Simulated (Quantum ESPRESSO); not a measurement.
# Li2O (Fm-3m): zone-centre phonons, part 2 of 4

Aim: the zone-centre modes of Li2O (Fm-3m).

Quantum ESPRESSO 7.5; DFT LDA, scalar-relativistic, plane waves, GBRV ultrasoft pseudopotentials.

So far, pressure (GPa): step 2 (a probe with smearing) -6.11; step 3 (relaxing the cell and atoms) 0.00600; step 4 (ground state) -0.132.

## Step 5: Zone-centre response

At q = 0 one unit cell holds all displacements; symmetry groups them into irreducible representations that are solved one by one. The response to a field gives ε∞ and the Born charges, which polar modes need.

File ph.in:

```
phonons
&inputph
   prefix = 'x'
   outdir = './tmp'
   fildyn = 'g.dyn'
   tr2_ph = 1.0d-18
   epsil = .true.
/
0.000000000000 0.000000000000 0.000000000000
```

Run with:

```sh
> OMP_NUM_THREADS=1 mpirun -n 4 ph.x -nk 4 -in ph.in > ph.out
```

Output:

```text
[banners, grids, parts of the stress and lines that vanish by symmetry left out]
[banner, memory and clock lines left out]
Program PHONON v.7.5

     ./tmp/x.save/

     IMPORTANT: XC functional enforced from input :
     Exchange-correlation= PZ
                           (   1   1   0   0   0   0   0)
     Any further DFT definition will be discarded
     Please, verify this is what you really want

     G-vector sticks info

     Check: negative core charge=   -0.000001
     Reading collected, re-writing distributed wavefunctions in ./tmp/

     Number and degeneracy of irreps per q-point
       N         xq(1)         xq(2)         xq(3)   N irreps
       1   0.000000000   0.000000000   0.000000000       3
        3   3   3

     Calculation of q =    0.0000000   0.0000000   0.0000000

     phonons

     bravais-lattice index     =            2
     lattice parameter (alat)  =       8.5030  a.u.
     unit-cell volume          =     153.6935 (a.u.)^3
     number of atoms/cell      =            3
     number of atomic types    =            2
     kinetic-energy cut-off    =      55.0000  Ry
     charge density cut-off    =     440.0000  Ry
     convergence threshold     =      1.0E-18
     beta                      =       0.7000
     number of iterations used =            4
     Exchange-correlation= PZ
                           (   1   1   0   0   0   0   0)

     celldm(1)=    8.50299  celldm(2)=    0.00000  celldm(3)=    0.00000
     celldm(4)=    0.00000  celldm(5)=    0.00000  celldm(6)=    0.00000

     crystal axes: (cart. coord. in units of alat)
               a(1) = ( -0.5000  0.0000  0.5000 )
               a(2) = (  0.0000  0.5000  0.5000 )
               a(3) = ( -0.5000  0.5000  0.0000 )

     reciprocal axes: (cart. coord. in units 2 pi/alat)
               b(1) = ( -1.0000 -1.0000  1.0000 )
               b(2) = (  1.0000  1.0000  1.0000 )
               b(3) = ( -1.0000  1.0000 -1.0000 )

     Atoms inside the unit cell:

     Cartesian axes

     site n.  atom      mass           positions (alat units)
        1  Li      6.9400   tau(    1) = (   -0.75000    0.75000    0.75000  )
        2  Li      6.9400   tau(    2) = (   -0.25000    0.25000    0.25000  )
        3  O      15.9990   tau(    3) = (    0.00000    0.00000    0.00000  )

     Computing dynamical matrix for
                    q = (   0.0000000   0.0000000   0.0000000 )

     49 Sym.Ops. (with q -> -q+G )

     G cutoff =  805.8172  (  23973 G-vectors)     FFT grid: ( 45, 45, 45)
     G cutoff =  402.9086  (   8393 G-vectors)  smooth grid: ( 30, 30, 30)
     number of k points=    29
                       cart. coord. in units 2pi/alat
        k(    1) = (   0.0000000   0.0000000   0.0000000), wk =   0.0039062
        k(    2) = (  -0.1250000   0.1250000  -0.1250000), wk =   0.0312500
        k(    3) = (  -0.2500000   0.2500000  -0.2500000), wk =   0.0312500
        [... further k-points left out ...]

     PseudoPot. # 1 for Li read from file:
     ./pseudo/Li.upf
     Pseudo is Ultrasoft, Zval =  3.0
     Using radial grid of  751 points,  5 beta functions with:
                l(1) =   0
                l(2) =   0
                l(3) =   0
                l(4) =   1
                l(5) =   1
     Q(r) pseudized with 10 coefficients,  rinner =    1.150   1.150   1.150

     PseudoPot. # 2 for O  read from file:
     ./pseudo/O.upf
     Pseudo is Ultrasoft + core correction, Zval =  6.0
     Using radial grid of  737 points,  5 beta functions with:
                l(1) =   0
                l(2) =   0
                l(3) =   1
                l(4) =   1
                l(5) =   2
     Q(r) pseudized with  8 coefficients,  rinner =    0.900   0.900   0.900
                                                       0.900   0.900

     Mode symmetry, O_h (m-3m)  point group:

     Electric field:
     Dielectric constant
     Born effective charges as d Force / d E

     Atomic displacements:
     There are    3 irreducible representations

     Representation     1      3 modes -  To be done

     Representation     2      3 modes -  To be done

     Representation     3      3 modes -  To be done

     Alpha used in Ewald sum =   2.8000

     Electric Fields Calculation

      iter #   1   av.it.:   6.5
      thresh= 1.000E-02 alpha_mix =  0.700 |ddv_scf|^2 =  7.840E-09

      iter #   2   av.it.:  12.3
      thresh= 8.854E-06 alpha_mix =  0.700 |ddv_scf|^2 =  7.097E-11

      iter #   3   av.it.:  12.2
      thresh= 8.424E-07 alpha_mix =  0.700 |ddv_scf|^2 =  4.438E-12

      iter #   4   av.it.:  12.5
      thresh= 2.107E-07 alpha_mix =  0.700 |ddv_scf|^2 =  5.426E-14

      iter #   5   av.it.:  12.3
      thresh= 2.329E-08 alpha_mix =  0.700 |ddv_scf|^2 =  2.492E-17

      iter #   6   av.it.:  12.6
      thresh= 4.992E-10 alpha_mix =  0.700 |ddv_scf|^2 =  2.598E-19

     End of electric fields calculation

          Dielectric constant in cartesian axis

          (       2.909703384       0.000000000       0.000000000 )
          (       0.000000000       2.909703384       0.000000000 )
          (       0.000000000      -0.000000000       2.909703384 )

          Effective charges (d Force / dE) in cartesian axis without acoustic sum rule applied (asr)

           atom    1  Li    Mean Z*:        0.88733
      Ex  (        0.88733        0.00000        0.00000 )
      Ey  (        0.00000        0.88733       -0.00000 )
      Ez  (        0.00000       -0.00000        0.88733 )
           atom    2  Li    Mean Z*:        0.88733
      Ex  (        0.88733        0.00000        0.00000 )
      Ey  (        0.00000        0.88733       -0.00000 )
      Ez  (        0.00000       -0.00000        0.88733 )
           atom    3  O     Mean Z*:       -1.77552
      Ex  (       -1.77552        0.00000       -0.00000 )
      Ey  (        0.00000       -1.77552       -0.00000 )
      Ez  (        0.00000        0.00000       -1.77552 )

          Effective charges Sum: Mean:       -0.00086
             -0.00086        0.00000        0.00000
              0.00000       -0.00086       -0.00000
              0.00000       -0.00000       -0.00086

          Effective charges (d Force / dE) in cartesian axis with asr applied:
           atom    1  Li    Mean Z*:        0.88762
      E*x (        0.88762       -0.00000        0.00000 )
      E*y (       -0.00000        0.88762        0.00000 )
      E*z (        0.00000       -0.00000        0.88762 )
           atom    2  Li    Mean Z*:        0.88762
      E*x (        0.88762       -0.00000        0.00000 )
      E*y (       -0.00000        0.88762        0.00000 )
      E*z (       -0.00000       -0.00000        0.88762 )
           atom    3  O     Mean Z*:       -1.77524
      E*x (       -1.77524        0.00000       -0.00000 )
      E*y (        0.00000       -1.77524       -0.00000 )
      E*z (       -0.00000        0.00000       -1.77524 )

     Representation #   1 modes #   1   2   3

     Self-consistent Calculation

      iter #   1   av.it.:   6.6
      thresh= 1.000E-02 alpha_mix =  0.700 |ddv_scf|^2 =  1.033E-07

      iter #   2   av.it.:  12.3
      thresh= 3.215E-05 alpha_mix =  0.700 |ddv_scf|^2 =  3.073E-09

      iter #   3   av.it.:  12.7
      thresh= 5.543E-06 alpha_mix =  0.700 |ddv_scf|^2 =  7.870E-12

      iter #   4   av.it.:  12.7
      thresh= 2.805E-07 alpha_mix =  0.700 |ddv_scf|^2 =  1.390E-14

      iter #   5   av.it.:  12.4
      thresh= 1.179E-08 alpha_mix =  0.700 |ddv_scf|^2 =  1.877E-16

      iter #   6   av.it.:  12.5
      thresh= 1.370E-09 alpha_mix =  0.700 |ddv_scf|^2 =  2.212E-18

      iter #   7   av.it.:  13.1
      thresh= 1.487E-10 alpha_mix =  0.700 |ddv_scf|^2 =  8.885E-22

     End of self-consistent calculation

     Convergence has been achieved

     Representation #   2 modes #   4   5   6

     Self-consistent Calculation

      iter #   1   av.it.:   7.2
      thresh= 1.000E-02 alpha_mix =  0.700 |ddv_scf|^2 =  5.426E-07

[...]
End of self-consistent calculation

     Convergence has been achieved

     Representation #   3 modes #   7   8   9

     Self-consistent Calculation

      iter #   1   av.it.:   6.2
      thresh= 1.000E-02 alpha_mix =  0.700 |ddv_scf|^2 =  6.024E-08

      iter #   2   av.it.:  12.5
      thresh= 2.454E-05 alpha_mix =  0.700 |ddv_scf|^2 =  2.544E-09

      iter #   3   av.it.:  12.9
      thresh= 5.043E-06 alpha_mix =  0.700 |ddv_scf|^2 =  7.252E-12

      iter #   4   av.it.:  13.1
      thresh= 2.693E-07 alpha_mix =  0.700 |ddv_scf|^2 =  1.386E-13

      iter #   5   av.it.:  12.8
      thresh= 3.723E-08 alpha_mix =  0.700 |ddv_scf|^2 =  4.922E-16

      iter #   6   av.it.:  13.2
      thresh= 2.219E-09 alpha_mix =  0.700 |ddv_scf|^2 =  2.224E-18

      iter #   7   av.it.:  13.0
      thresh= 1.491E-10 alpha_mix =  0.700 |ddv_scf|^2 =  1.111E-19

     End of self-consistent calculation

     Convergence has been achieved

     Number of q in the star =    1
     List of q in the star:
          1   0.000000000   0.000000000   0.000000000

          Dielectric constant in cartesian axis

          (       2.909703384       0.000000000       0.000000000 )
          (       0.000000000       2.909703384       0.000000000 )
          (       0.000000000      -0.000000000       2.909703384 )

          Effective charges (d Force / dE) in cartesian axis without acoustic sum rule applied (asr)

           atom    1  Li    Mean Z*:        0.88733
      Ex  (        0.88733        0.00000        0.00000 )
      Ey  (        0.00000        0.88733       -0.00000 )
      Ez  (        0.00000       -0.00000        0.88733 )
           atom    2  Li    Mean Z*:        0.88733
      Ex  (        0.88733        0.00000        0.00000 )
      Ey  (        0.00000        0.88733       -0.00000 )
      Ez  (        0.00000       -0.00000        0.88733 )
           atom    3  O     Mean Z*:       -1.77552
      Ex  (       -1.77552        0.00000       -0.00000 )
      Ey  (        0.00000       -1.77552       -0.00000 )
      Ez  (        0.00000        0.00000       -1.77552 )

          Effective charges Sum: Mean:       -0.00086
             -0.00086        0.00000        0.00000
              0.00000       -0.00086       -0.00000
              0.00000       -0.00000       -0.00086

          Effective charges (d Force / dE) in cartesian axis with asr applied:
           atom    1  Li    Mean Z*:        0.88762
      E*x (        0.88762       -0.00000        0.00000 )
      E*y (       -0.00000        0.88762        0.00000 )
      E*z (        0.00000       -0.00000        0.88762 )
           atom    2  Li    Mean Z*:        0.88762
      E*x (        0.88762       -0.00000        0.00000 )
      E*y (       -0.00000        0.88762        0.00000 )
      E*z (       -0.00000       -0.00000        0.88762 )
           atom    3  O     Mean Z*:       -1.77524
      E*x (       -1.77524        0.00000       -0.00000 )
      E*y (        0.00000       -1.77524       -0.00000 )
      E*z (       -0.00000        0.00000       -1.77524 )

     Diagonalizing the dynamical matrix

     q = (    0.000000000   0.000000000   0.000000000 )

 **************************************************************************
     freq (    1) =      -0.535613 [THz] =     -17.866136 [cm-1]
     freq (    2) =      -0.535613 [THz] =     -17.866136 [cm-1]
     freq (    3) =      -0.535613 [THz] =     -17.866136 [cm-1]
     freq (    4) =      14.383464 [THz] =     479.780712 [cm-1]
     freq (    5) =      14.383464 [THz] =     479.780712 [cm-1]
     freq (    6) =      14.383464 [THz] =     479.780712 [cm-1]
     freq (    7) =      16.813554 [THz] =     560.839791 [cm-1]
     freq (    8) =      16.813554 [THz] =     560.839791 [cm-1]
     freq (    9) =      16.813554 [THz] =     560.839791 [cm-1]
 **************************************************************************

     Mode symmetry, O_h (m-3m)  point group:

     freq (   1-   3) =        -17.9  [cm-1]   --> T_1u G_15  G_4- I
     freq (   4-   6) =        479.8  [cm-1]   --> T_1u G_15  G_4- I
     freq (   7-   9) =        560.8  [cm-1]   --> T_2g G_25' G_5+ R
```

It took 38 s on 4 MPI ranks of Intel Xeon at 2.60GHz (Ice Lake), shared host; 2.5 min of CPU time.

Numbers from this step:

```yaml
miss_of_the_charge_sum_rule: 8.60e-4 e
largest_acoustic_frequency_at_the_zone_centre_before_the_sum_rule: -17.87 cm⁻¹
highest_optical_zone_centre_mode_no_lo_to_term: 560.8 cm⁻¹
lowest_optical_zone_centre_mode: 479.8 cm⁻¹
mean_high_frequency_dielectric_constant: 2.910
largest_born_charge_in_size_third_of_the_trace: 1.776 e
```

Born charge (rows field, columns displacement), before the sum rule (e), principal values of the symmetric part by kind of site:

```csv
atom,atoms with these values,low,middle,high,mean
Li1,2,0.89,0.89,0.89,0.89
O3,1,-1.78,-1.78,-1.78,-1.78
```

In full for Li1:

```
0.89 0.00 0.00
0.00 0.89 0.00
0.00 0.00 0.89
```

High-frequency dielectric tensor:

```
2.91 0.00 0.00
0.00 2.91 0.00
0.00 0.00 2.91
```

The acoustic modes at Γ come out as far as 17.9 cm⁻¹ from zero, where they should vanish, a sizeable error of basis and grid; the Born charges miss their sum rule by 8.6e-4 e, which is good.

## Step 6: Zone-centre analysis

A rigid shift of the crystal must cost nothing, but grids and finite bases break this; the acoustic sum rule is imposed before the matrix is diagonalised again. With Born charges the intensities follow, and the static dielectric tensor.

File dynmat.in:

```
&input
   fildyn = 'g.dyn'
   asr = 'simple'
   fileig = 'dynmat.eig'
   lperm = .true.
/
```

Run with:

```sh
> dynmat.x -in dynmat.in > dynmat.out
```

Output:

```text
[banner, memory and clock lines left out]
Program DYNMAT v.7.5

     Reading Dynamical Matrix from file g.dyn
     ...Force constants read
     ...epsilon and Z* read
     A direction for q was not specified:TO-LO splitting will be absent

     Polarizability (A^3 units)
     multiply by 0.611035 for Clausius-Mossotti correction
         3.461106    0.000000    0.000000
         0.000000    3.461106   -0.000000
         0.000000    0.000000    3.461106

     IR activities are in (D/A)^2/amu units

# mode   [cm-1]    [THz]      IR
    1     -0.00   -0.0000    0.0000
    2     -0.00   -0.0000    0.0000
    3      0.00    0.0000    0.0000
    4    480.14   14.3942    9.7828
    5    480.14   14.3942    9.7828
    6    480.14   14.3942    9.7828
    7    561.30   16.8274    0.0000
    8    561.30   16.8274    0.0000
    9    561.30   16.8274    0.0000

Electronic dielectric permittivity tensor (relative, adimensional)
         2.909703    0.000000    0.000000
         0.000000    2.909703   -0.000000
         0.000000    0.000000    2.909703

 ... with zone-center polar mode contributions
         6.883656    0.000000   -0.000000
         0.000000    6.883656   -0.000000
        -0.000000   -0.000000    6.883656

[end of the log left out, with the tail of the file of modes that dynmat.x writes under the same name]
```

Wall time 0.61 s (1 thread).

Read from the output:

```
highest optical zone-centre mode (no LO-TO term) : 561.3 cm⁻¹
lowest optical zone-centre mode                  : 480.1 cm⁻¹
mean static dielectric constant                  : 6.884
```

Unit eigenvectors of the mass-weighted matrix after the sum rule; no LO-TO term. Modes at Γ, with each element's share of the kinetic energy:

```csv
mode,frequency (cm⁻¹),symmetry,Li %,O %
1,0.0,acoustic,46,54
2,0.0,acoustic,46,54
3,0.0,acoustic,46,54
4,480.1,T1u,54,46
5,480.1,T1u,54,46
6,480.1,T1u,54,46
7,561.3,T2g,100,0
8,561.3,T2g,100,0
9,561.3,T2g,100,0
```

Displacements in mode 4 (480.1 cm⁻¹), the largest set to 1:
```
Li1 -0.67 -1.00  0.00
Li2 -0.67 -1.00  0.00
O3   0.58  0.87  0.00
```

Displacements in mode 8 (561.3 cm⁻¹), the largest set to 1:
```
Li1  0.14  1.00  0.17
Li2 -0.14 -1.00 -0.17
O3   0.00  0.00  0.00
```

Degenerate modes summed, no LO-TO term. Lines of the infrared spectrum (strongest = 100):

```csv
position (cm⁻¹),lines merged,label,"IR intensity, relative"
480,3,T1u,100
561,3,T2g,0.0
```

Static dielectric tensor (ions relaxed, fixed cell):

```
6.88 0.00 0.00
0.00 6.88 0.00
0.00 0.00 6.88
```

The rule also moves an optical mode by 0.5 cm⁻¹.

## Step 7: Modes along a direction of q (1 0 0)

A longitudinal polar mode sets up a macroscopic field that stiffens it; the term hangs on the direction from which q goes to zero.

File dynmat.in:

```
&input
   fildyn = 'g.dyn'
   asr = 'simple'
   fileig = 'dynmat.eig'
   q(1) = 1.0
   q(2) = 0.0
   q(3) = 0.0
/
```

Run with:

```sh
> dynmat.x -in dynmat.in > dynmat.out
```

Output:

```text
[banner, memory and clock lines left out]
Program DYNMAT v.7.5

     Reading Dynamical Matrix from file g.dyn
     ...Force constants read
     ...epsilon and Z* read

     Polarizability (A^3 units)
     multiply by 0.611035 for Clausius-Mossotti correction
         3.461106    0.000000    0.000000
         0.000000    3.461106   -0.000000
         0.000000    0.000000    3.461106

     IR activities are in (D/A)^2/amu units

# mode   [cm-1]    [THz]      IR
    1     -0.00   -0.0000    0.0000
    2     -0.00   -0.0000    0.0000
    3     -0.00   -0.0000    0.0000
    4    480.14   14.3942    9.7828
    5    480.14   14.3942    9.7828
    6    561.30   16.8274    0.0000
    7    561.30   16.8274    0.0000
    8    561.30   16.8274    0.0000
    9    738.51   22.1398    9.7828

[end of the log left out, with the tail of the file of modes that dynmat.x writes under the same name]
```

The job ended after 0.6 s (1 thread).

This step gave:

```yaml
highest_mode_moved_by_the_lo_to_term: 738.5 cm⁻¹
```

Zone-centre frequencies as printed; negative means imaginary. Modes:

```csv
mode,frequency (cm⁻¹)
1,0
2,0
3,0
4,480.1
5,480.1
6,561.3
7,561.3
8,561.3
9,738.5
```

The field moves one mode, from 480 to 738 cm⁻¹; the others stay.

## Step 8: Ground state, volume × 0.94

Bonds stiffen under compression, so frequencies follow the volume; the atoms are not relaxed anew.

File scf.in:

```
&control
   calculation = 'scf'
   prefix = 'x'
   outdir = './tmp'
   pseudo_dir = './pseudo'
   tprnfor = .true.
   tstress = .true.
/
&system
   ibrav = 2
   celldm(1) = 8.32941355
   nat = 3
   ntyp = 2
   ecutwfc = 55.0
   ecutrho = 440.0
   occupations = 'fixed'
   nbnd = 8
/
&electrons
   conv_thr = 1.0d-12
   mixing_beta = 0.7
   electron_maxstep = 100
/
ATOMIC_SPECIES
 Li      6.9400  Li.upf
 O      15.9990  O.upf
ATOMIC_POSITIONS crystal
 Li     0.750000000   0.750000000   0.750000000
 Li     0.250000000   0.250000000   0.250000000
 O      0.000000000   0.000000000   0.000000000
K_POINTS automatic
 8 8 8 0 0 0
```

Run with:

```sh
> OMP_NUM_THREADS=1 mpirun -n 4 pw.x -nk 4 -in scf.in > scf.out
```

Output:

```text
[banners, grids, parts of the stress and lines that vanish by symmetry left out]
[banner, memory and clock lines left out]
Program PWSCF v.7.5

[...]
kinetic-energy cutoff     =      55.0000  Ry
     charge density cutoff     =     440.0000  Ry
     scf convergence threshold =      1.0E-12
[...]
Exchange-correlation= SLA  PZ   NOGX NOGC
                           (   1   1   0   0   0   0   0)
[...]
48 Sym. Ops., with inversion, found
[...]
number of k points=    29
[...]
End of self-consistent calculation
[...]
highest occupied, lowest unoccupied level (ev):     3.4334    8.4984
!    total energy              =     -61.16357691 Ry
[...]
convergence has been achieved in  12 iterations
[...]
atom    1 type  1   force =    -0.00000000    0.00000000    0.00000000
     atom    2 type  1   force =     0.00000000   -0.00000000   -0.00000000
     atom    3 type  2   force =     0.00000000   -0.00000000    0.00000000
     Total force =     0.000000     Total SCF correction =     0.000000
[...]
total   stress  (Ry/bohr**3)                   (kbar)     P=       64.36
[...]
XML data file, charge density, pseudopotentials, collected wavefunctions
```

Run time: 3 s. Hardware: 4 MPI ranks; 11 s of CPU time.

Numbers from this step:

- volume per atom: 7.136 Å³
- pressure: 6.436 GPa
- gap on the k-mesh: 5.065 eV

(Part 2 of 4 ends here.)

[Host names and launcher messages were left out of these logs when they were recorded.]

[Logs are printed without paths, hosts, clocks, repeated set-up lines and the standing remarks that a program may print on its own settings, such as how far it seeks lower states.]

[Hosts, paths, dates, database ids (printed as entryN), source tags and the programs' standing remarks are cut or masked in the printed files.]
